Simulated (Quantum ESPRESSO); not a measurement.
# Core-hole calculation of the O K edge in ZnGeO3 (R-3), part 2 of 4

What does one-electron theory with a core hole give for the O K edge of ZnGeO3 (R-3)?

Quantum ESPRESSO 7.5; X-ray absorption near-edge structure, plane-wave PAW PBEsol, one-electron final states by a Lanczos continued fraction.

So far. Step 2 (The field without a hole): The mesh shows a gap of 1.96 eV, so the hole is first treated in a charged cell, without the excited electron. Step 3 (Spectrum without a core hole, O atom 5): Main maxima below 24 eV (height): 3.6 eV (1.76), 4.5 eV (1.50), 10.1 eV (2.94), 13.4 eV (0.88) and 16.8 eV (0.54). A K edge sees empty p states on the absorber.

## (5) Reference energy of the cell

Level of this step: plane-wave PAW DFT, PBEsol, scalar-relativistic, self-consistent field (Quantum ESPRESSO).

The photon energy needs a difference of total energies, so the cell and mesh of the coming hole run are first run without a hole.

File scf.in:

```
&control
   calculation='scf', prefix='x', pseudo_dir='../pp', outdir='tmp', tprnfor=.true.
/
&system
   ibrav=0, nat=10, ntyp=3, nbnd=38
   ecutwfc=50, ecutrho=360
   occupations='fixed'
/
&electrons
   conv_thr=1.0e-07, electron_maxstep=120
   mixing_beta=0.5
/
ATOMIC_SPECIES
Ge 1.0 Ge.pbesol-n-kjpaw.UPF
Zn 1.0 Zn.pbesol-dn-kjpaw.UPF
O 1.0 O.pbesol-n-kjpaw.UPF
CELL_PARAMETERS angstrom
  5.04537596 0.00000000 0.00000000
  -2.52268798 -4.36942376 0.00000000
  0.00000000 2.91294917 -4.69420098
ATOMIC_POSITIONS crystal
Ge   0.15634700 0.31269400 0.46904100
Ge   0.84365300 0.68730600 0.53095900
Zn   0.36836700 0.73673400 0.10510100
Zn   0.63163300 0.26326600 0.89489900
O    0.04637200 0.83219000 0.27125700
O    0.78581800 0.22488500 0.27125700
O    0.43906700 0.48543900 0.27125700
O    0.21418200 0.77511500 0.72874300
O    0.95362800 0.16781000 0.72874300
O    0.56093300 0.51456100 0.72874300
K_POINTS automatic
5 5 5 0 0 0
```

Launch:

```
OMP_NUM_THREADS=1 mpirun --oversubscribe --bind-to none -np 4 pw.x -nk 4 -in scf.in > scf.out
```

The program printed:

```text
     [... banner and references ...]
[banner, memory and clock lines left out]
using ibrav=0 with symmetry is DISCOURAGED, use correct ibrav instead

     G-vector sticks info

     bravais-lattice index     =            0
     lattice parameter (alat)  =       9.5344  a.u.
     unit-cell volume          =     698.3546 (a.u.)^3
     number of atoms/cell      =           10
     number of atomic types    =            3
     number of electrons       =        68.00
[...]
Forces acting on atoms (cartesian axes, Ry/au):

     atom    1 type  1   force =     0.00000000   -0.00000000   -0.00516897
     atom    2 type  1   force =     0.00000000    0.00000000    0.00516897
     atom    3 type  2   force =     0.00000000    0.00000000   -0.00350669
[...]
atom    9 type  3   force =    -0.01275439   -0.00714220   -0.01583157
     atom   10 type  3   force =     0.00019187    0.01461672   -0.01583157

     Total force =     0.053516     Total SCF correction =     0.000374

     XML data file, charge density, pseudopotentials, collected wavefunctions
[key lines of the parts left out:]
!    total energy              =   -1051.11247428 Ry
convergence has been achieved in  14 iterations
```

Run time: 36 s. Hardware: 4 MPI ranks of Intel Xeon Platinum 8488C (Sapphire Rapids), shared host; peak memory 0.2 GiB; 2.4 min of CPU time.

Reference energy: -224071.444 eV with the cores included.

## (6) The atom with a core hole

The final state has one core electron fewer, so a PAW data set is made for an atom with that hole.

File O.pbesol-n-kjpaw-1sch.ld1.in:

```
&input
   title='O', zed=8., rel=1, iswitch=3, dft='PBESOL',
   config='1s1 2s2 2p5'
/
&inputp
   file_pseudopw='O.pbesol-n-kjpaw-1sch.UPF', author='',
   lpaw=.true.,
   pseudotype=3,
   lloc=-1,
   rcloc=1.1,
   which_augfun='PSQ',
   rmatch_augfun_nc=.true.,
   nlcc=.true.,
   new_core_ps=.true.,
   rcore=0.7,
   tm=.true.,
   zval=7,
   lgipaw_reconstruction=.true., use_paw_as_gipaw=.true.
/
4
2S  1  0  2.00  0.00  1.00  1.30  0.0
2S  1  0  0.00  1.00  1.00  1.30  0.0
2P  2  1  5.00  0.00  0.90  1.35  0.0
2P  2  1  0.00  0.05  0.90  1.35  0.0
```

Launch:

```
ld1.x < O.pbesol-n-kjpaw-1sch.ld1.in > O.pbesol-n-kjpaw-1sch.ld1.out
```

The program printed:

```text
     [... banner and references ...]
PAW data will be used for GIPAW calculation
     --------------------------- All-electron run ----------------------------

     O
     scalar relativistic calculation

     atomic number is  8.00
     dft =PBESOL   lsd =0 sic =0 latt =0  beta=0.20 tr2=1.0E-14
     Exchange-correlation= PBESOL
                           (   1   4  10   8   0   0   0)
     mesh =1095 r(mesh) =  99.04343 a.u. xmin = -7.00 dx = 0.01250
     1 Ry =  13.60569312 eV, c = 137.03599908

     n l     nl                  e(Ry)          e(Ha)          e(eV)
     1 0     1S 1( 1.00)       -42.0918       -21.0459      -572.6886
     2 0     2S 1( 2.00)        -1.9341        -0.9671       -26.3152
     2 1     2P 1( 5.00)        -0.8492        -0.4246       -11.5534

     final scf error:  8.2E-15 reached in  21 iterations

     Etot =    -110.333738 Ry,     -55.166869 Ha,   -1501.166978 eV

     Ekin =     109.962805 Ry,      54.981402 Ha,    1496.120179 eV
     Encl =    -271.267939 Ry,    -135.633970 Ha,   -3690.788338 eV
     Eh   =      64.057535 Ry,      32.028767 Ha,     871.547163 eV
     Exc  =     -13.086138 Ry,      -6.543069 Ha,    -178.045982 eV

     normalization and overlap integrals

     s(1S/1S) =  1.000000  <r> =   0.1927  <r2> =    0.0500  r(max) =   0.1266
     s(1S/2S) = -0.000242
     s(2S/2S) =  1.000000  <r> =   1.0681  <r2> =    1.3914  r(max) =   0.8151
     s(2P/2P) =  1.000000  <r> =   1.0976  <r2> =    1.6046  r(max) =   0.7104

     ------------------------ End of All-electron run ------------------------

     --------------------- Generating PAW atomic setup --------------------

      Generating local potential from pseudized AE potential:
      Matching radius rcloc =   1.1000

[...]
(   1   4  10   8   0   0   0)
     mesh =1095 r(mesh) =  99.04343 a.u. xmin = -7.00 dx = 0.01250
     1 Ry =  13.60569312 eV, c = 137.03599908

     n l     nl                  e(Ry)          e(Ha)          e(eV)
[...]
final scf error:  8.2E-15 reached in  21 iterations

     Etot =    -110.333738 Ry,     -55.166869 Ha,   -1501.166978 eV

     Ekin =     109.962805 Ry,      54.981402 Ha,    1496.120179 eV
     Encl =    -271.267939 Ry,    -135.633970 Ha,   -3690.788338 eV
     Eh   =      64.057535 Ry,      32.028767 Ha,     871.547163 eV
     Exc  =     -13.086138 Ry,      -6.543069 Ha,    -178.045982 eV

     normalization and overlap integrals

     s(1S/1S) =  1.000000  <r> =   0.1927  <r2> =    0.0500  r(max) =   0.1266
     s(1S/2S) = -0.000242
     s(2S/2S) =  1.000000  <r> =   1.0681  <r2> =    1.3914  r(max) =   0.8151
     s(2P/2P) =  1.000000  <r> =   1.0976  <r2> =    1.6046  r(max) =   0.7104

     ------------------------ End of All-electron run ------------------------

     ---------------------- Testing the pseudopotential ----------------------

     O
     scalar relativistic calculation

     atomic number is  8.00   valence charge is  7.00
     dft = SLA  PW   PSX  PSC   lsd =0 sic =0 latt =0  beta=0.20 tr2=1.0E-14
     mesh =1095 r(mesh) =  99.04343 xmin = -7.00 dx = 0.01250

     n l     nl             e AE (Ry)        e PS (Ry)    De AE-PS (Ry)
     1 0     2S   1( 2.00)       -1.93413       -1.93414        0.00000
     2 1     2P   1( 5.00)       -0.84916       -0.84916        0.00001

     eps = 5.7E-15  iter =  4

     Etot =    -110.333738 Ry,     -55.166869 Ha,   -1501.166978 eV
     Etotps =   -51.199817 Ry,     -25.599909 Ha,    -696.609003 eV

     Ekin =      48.281940 Ry,      24.140970 Ha,     656.909256 eV
     Encl =    -128.188769 Ry,     -64.094385 Ha,   -1744.097059 eV
     Ehrt =      41.793146 Ry,      20.896573 Ha,     568.624721 eV
     Ecxc =     -13.086134 Ry,      -6.543067 Ha,    -178.045921 eV
     (Ecc =      -0.074215 Ry,      -0.037107 Ha,      -1.009745 eV)

     ---------------------- End of pseudopotential test ----------------------
```

Run time: 0.77 s. Hardware: 1 MPI rank; peak memory 0.13 GiB.

Removing the core electron and adding it to the valence shell costs the free atom 532.9 eV.

## (7) Cell with FCH, O atom 5

The holes are 5.0 Å apart. The excited electron is left out and a uniform background balances the charge.

scf.in, as its differences from that of step 5:

```diff
@@ -4,5 +4,6 @@
 &system
-   ibrav=0, nat=10, ntyp=3, nbnd=38
+   ibrav=0, nat=10, ntyp=4, nbnd=38
    ecutwfc=50, ecutrho=360
    occupations='fixed'
+   tot_charge=1
 /
@@ -15,2 +16,3 @@
 Zn 1.0 Zn.pbesol-dn-kjpaw.UPF
+O0 1.0 O.pbesol-n-kjpaw-1sch.UPF
 O 1.0 O.pbesol-n-kjpaw.UPF
@@ -25,3 +27,3 @@
 Zn   0.63163300 0.26326600 0.89489900
-O    0.04637200 0.83219000 0.27125700
+O0   0.04637200 0.83219000 0.27125700
 O    0.78581800 0.22488500 0.27125700
```

Launch:

```
OMP_NUM_THREADS=1 mpirun --oversubscribe --bind-to none -np 4 pw.x -nk 4 -in scf.in > scf.out
```

The program printed:

```text
     [... banner and references ...]
[banner, memory and clock lines left out]
G-vector sticks info

     bravais-lattice index     =            0
     lattice parameter (alat)  =       9.5344  a.u.
     unit-cell volume          =     698.3546 (a.u.)^3
     number of atoms/cell      =           10
     number of atomic types    =            4
     number of electrons       =        68.00
     number of Kohn-Sham states=           38
     kinetic-energy cutoff     =      50.0000  Ry
     charge density cutoff     =     360.0000  Ry
     scf convergence threshold =      1.0E-07
     mixing beta               =       0.5000
     number of iterations used =            8  plain     mixing
     Exchange-correlation= SLA  PW   PSX  PSC
                           (   1   4  10   8   0   0   0)

     celldm(1)=   9.534379  celldm(2)=   0.000000  celldm(3)=   0.000000
     celldm(4)=   0.000000  celldm(5)=   0.000000  celldm(6)=   0.000000

     crystal axes: (cart. coord. in units of alat)
               a(1) = (   1.000000   0.000000   0.000000 )
               a(2) = (  -0.500000  -0.866025   0.000000 )
               a(3) = (   0.000000   0.577350  -0.930397 )

     reciprocal axes: (cart. coord. in units 2 pi/alat)
               b(1) = (  1.000000 -0.577350 -0.358270 )
               b(2) = (  0.000000 -1.154701 -0.716540 )
               b(3) = (  0.000000 -0.000000 -1.074810 )

     PseudoPot. #1 for Ge:     Pseudo is Projector augmented-wave + core cor, Zval =  4.0

     PseudoPot. #2 for Zn:     Pseudo is Projector augmented-wave + core cor, Zval = 12.0

     ../pp/O.pbesol-n-kjpaw-1sch.UPF
     Pseudo is Projector augmented-wave + core cor, Zval =  7.0
[...]
Davidson diagonalization with overlap
     ethr =  5.48E-10,  avg # of iterations =  1.0

     total energy              =   -1062.09771358 Ry
     estimated scf accuracy    <       0.00000033 Ry

     iteration # 16     ecut=    50.00 Ry     beta= 0.50
     Davidson diagonalization with overlap
     ethr =  4.90E-10,  avg # of iterations =  2.0

     End of self-consistent calculation

          k = 0.0000-0.0000-0.0000 (  4171 PWs)   bands (ev):

   -14.9237 -11.5709  -9.9217  -9.8214  -9.3660  -9.1166  -2.3758  -1.6472
     0.0346   0.3787   0.8253   1.6173   1.9726   2.4220   2.5413   2.7511
     2.8129   2.9600   3.0773   3.1725   3.1977   3.3873   3.7932   3.9410
     4.1977   4.7548   5.0188   5.5425   6.1039   6.3095   6.5062   6.7942
     6.9213   6.9963   8.6461  12.2517  13.3478  14.1667

     [... bands of 62 further k-points ...]

     highest occupied, lowest unoccupied level (ev):     7.0664    8.6461

!    total energy              =   -1062.09771358 Ry
     total all-electron energy =    -16430.204206 Ry
     estimated scf accuracy    <       0.00000005 Ry

     The total energy is the sum of the following terms:
     one-electron contribution =    -191.76000912 Ry
     hartree contribution      =     160.86397857 Ry
     xc contribution           =    -152.11863540 Ry
     ewald contribution        =    -343.74771202 Ry
     one-center paw contrib.   =    -535.33533562 Ry

     convergence has been achieved in  16 iterations

     Forces acting on atoms (cartesian axes, Ry/au):

     atom    1 type  1   force =    -0.04180625   -0.10115711   -0.09217543
     atom    2 type  1   force =    -0.04298912    0.09267332   -0.08986088
     atom    3 type  2   force =     0.05477924   -0.00295352    0.03297432
[...]
atom    9 type  4   force =     0.01420464   -0.00972436    0.02275790
     atom   10 type  4   force =    -0.00273509    0.02890844   -0.00629594

     Total force =     0.228493     Total SCF correction =     0.000389

     XML data file, charge density, pseudopotentials, collected wavefunctions
```

Elapsed: 90 s, on 4 MPI ranks; peak memory 0.23 GiB; 6 min of CPU time.

Energy with the hole: -223544.316 eV, cores included.

(Continued in part 3 of 4.)

[Banner, clock and machine lines of the logs are left out without a mark of their own.]

[Logs are printed without paths, hosts, clocks, repeated set-up lines and the standing remarks that a program may print on its own settings, such as how far it seeks lower states.]

[Hosts, paths, dates, database ids (printed as entryN), source tags and the programs' standing remarks are cut or masked in the printed files.]

[Lists of maxima count a maximum above −3 eV only where it reaches 4 % of the highest in the window and stands out from its surroundings by 2 % of it (1.5 % where it reaches 55 %); shoulders and weaker maxima are passed over, and of the rest the first, up to two pre-edge ones and the few strongest are named.]
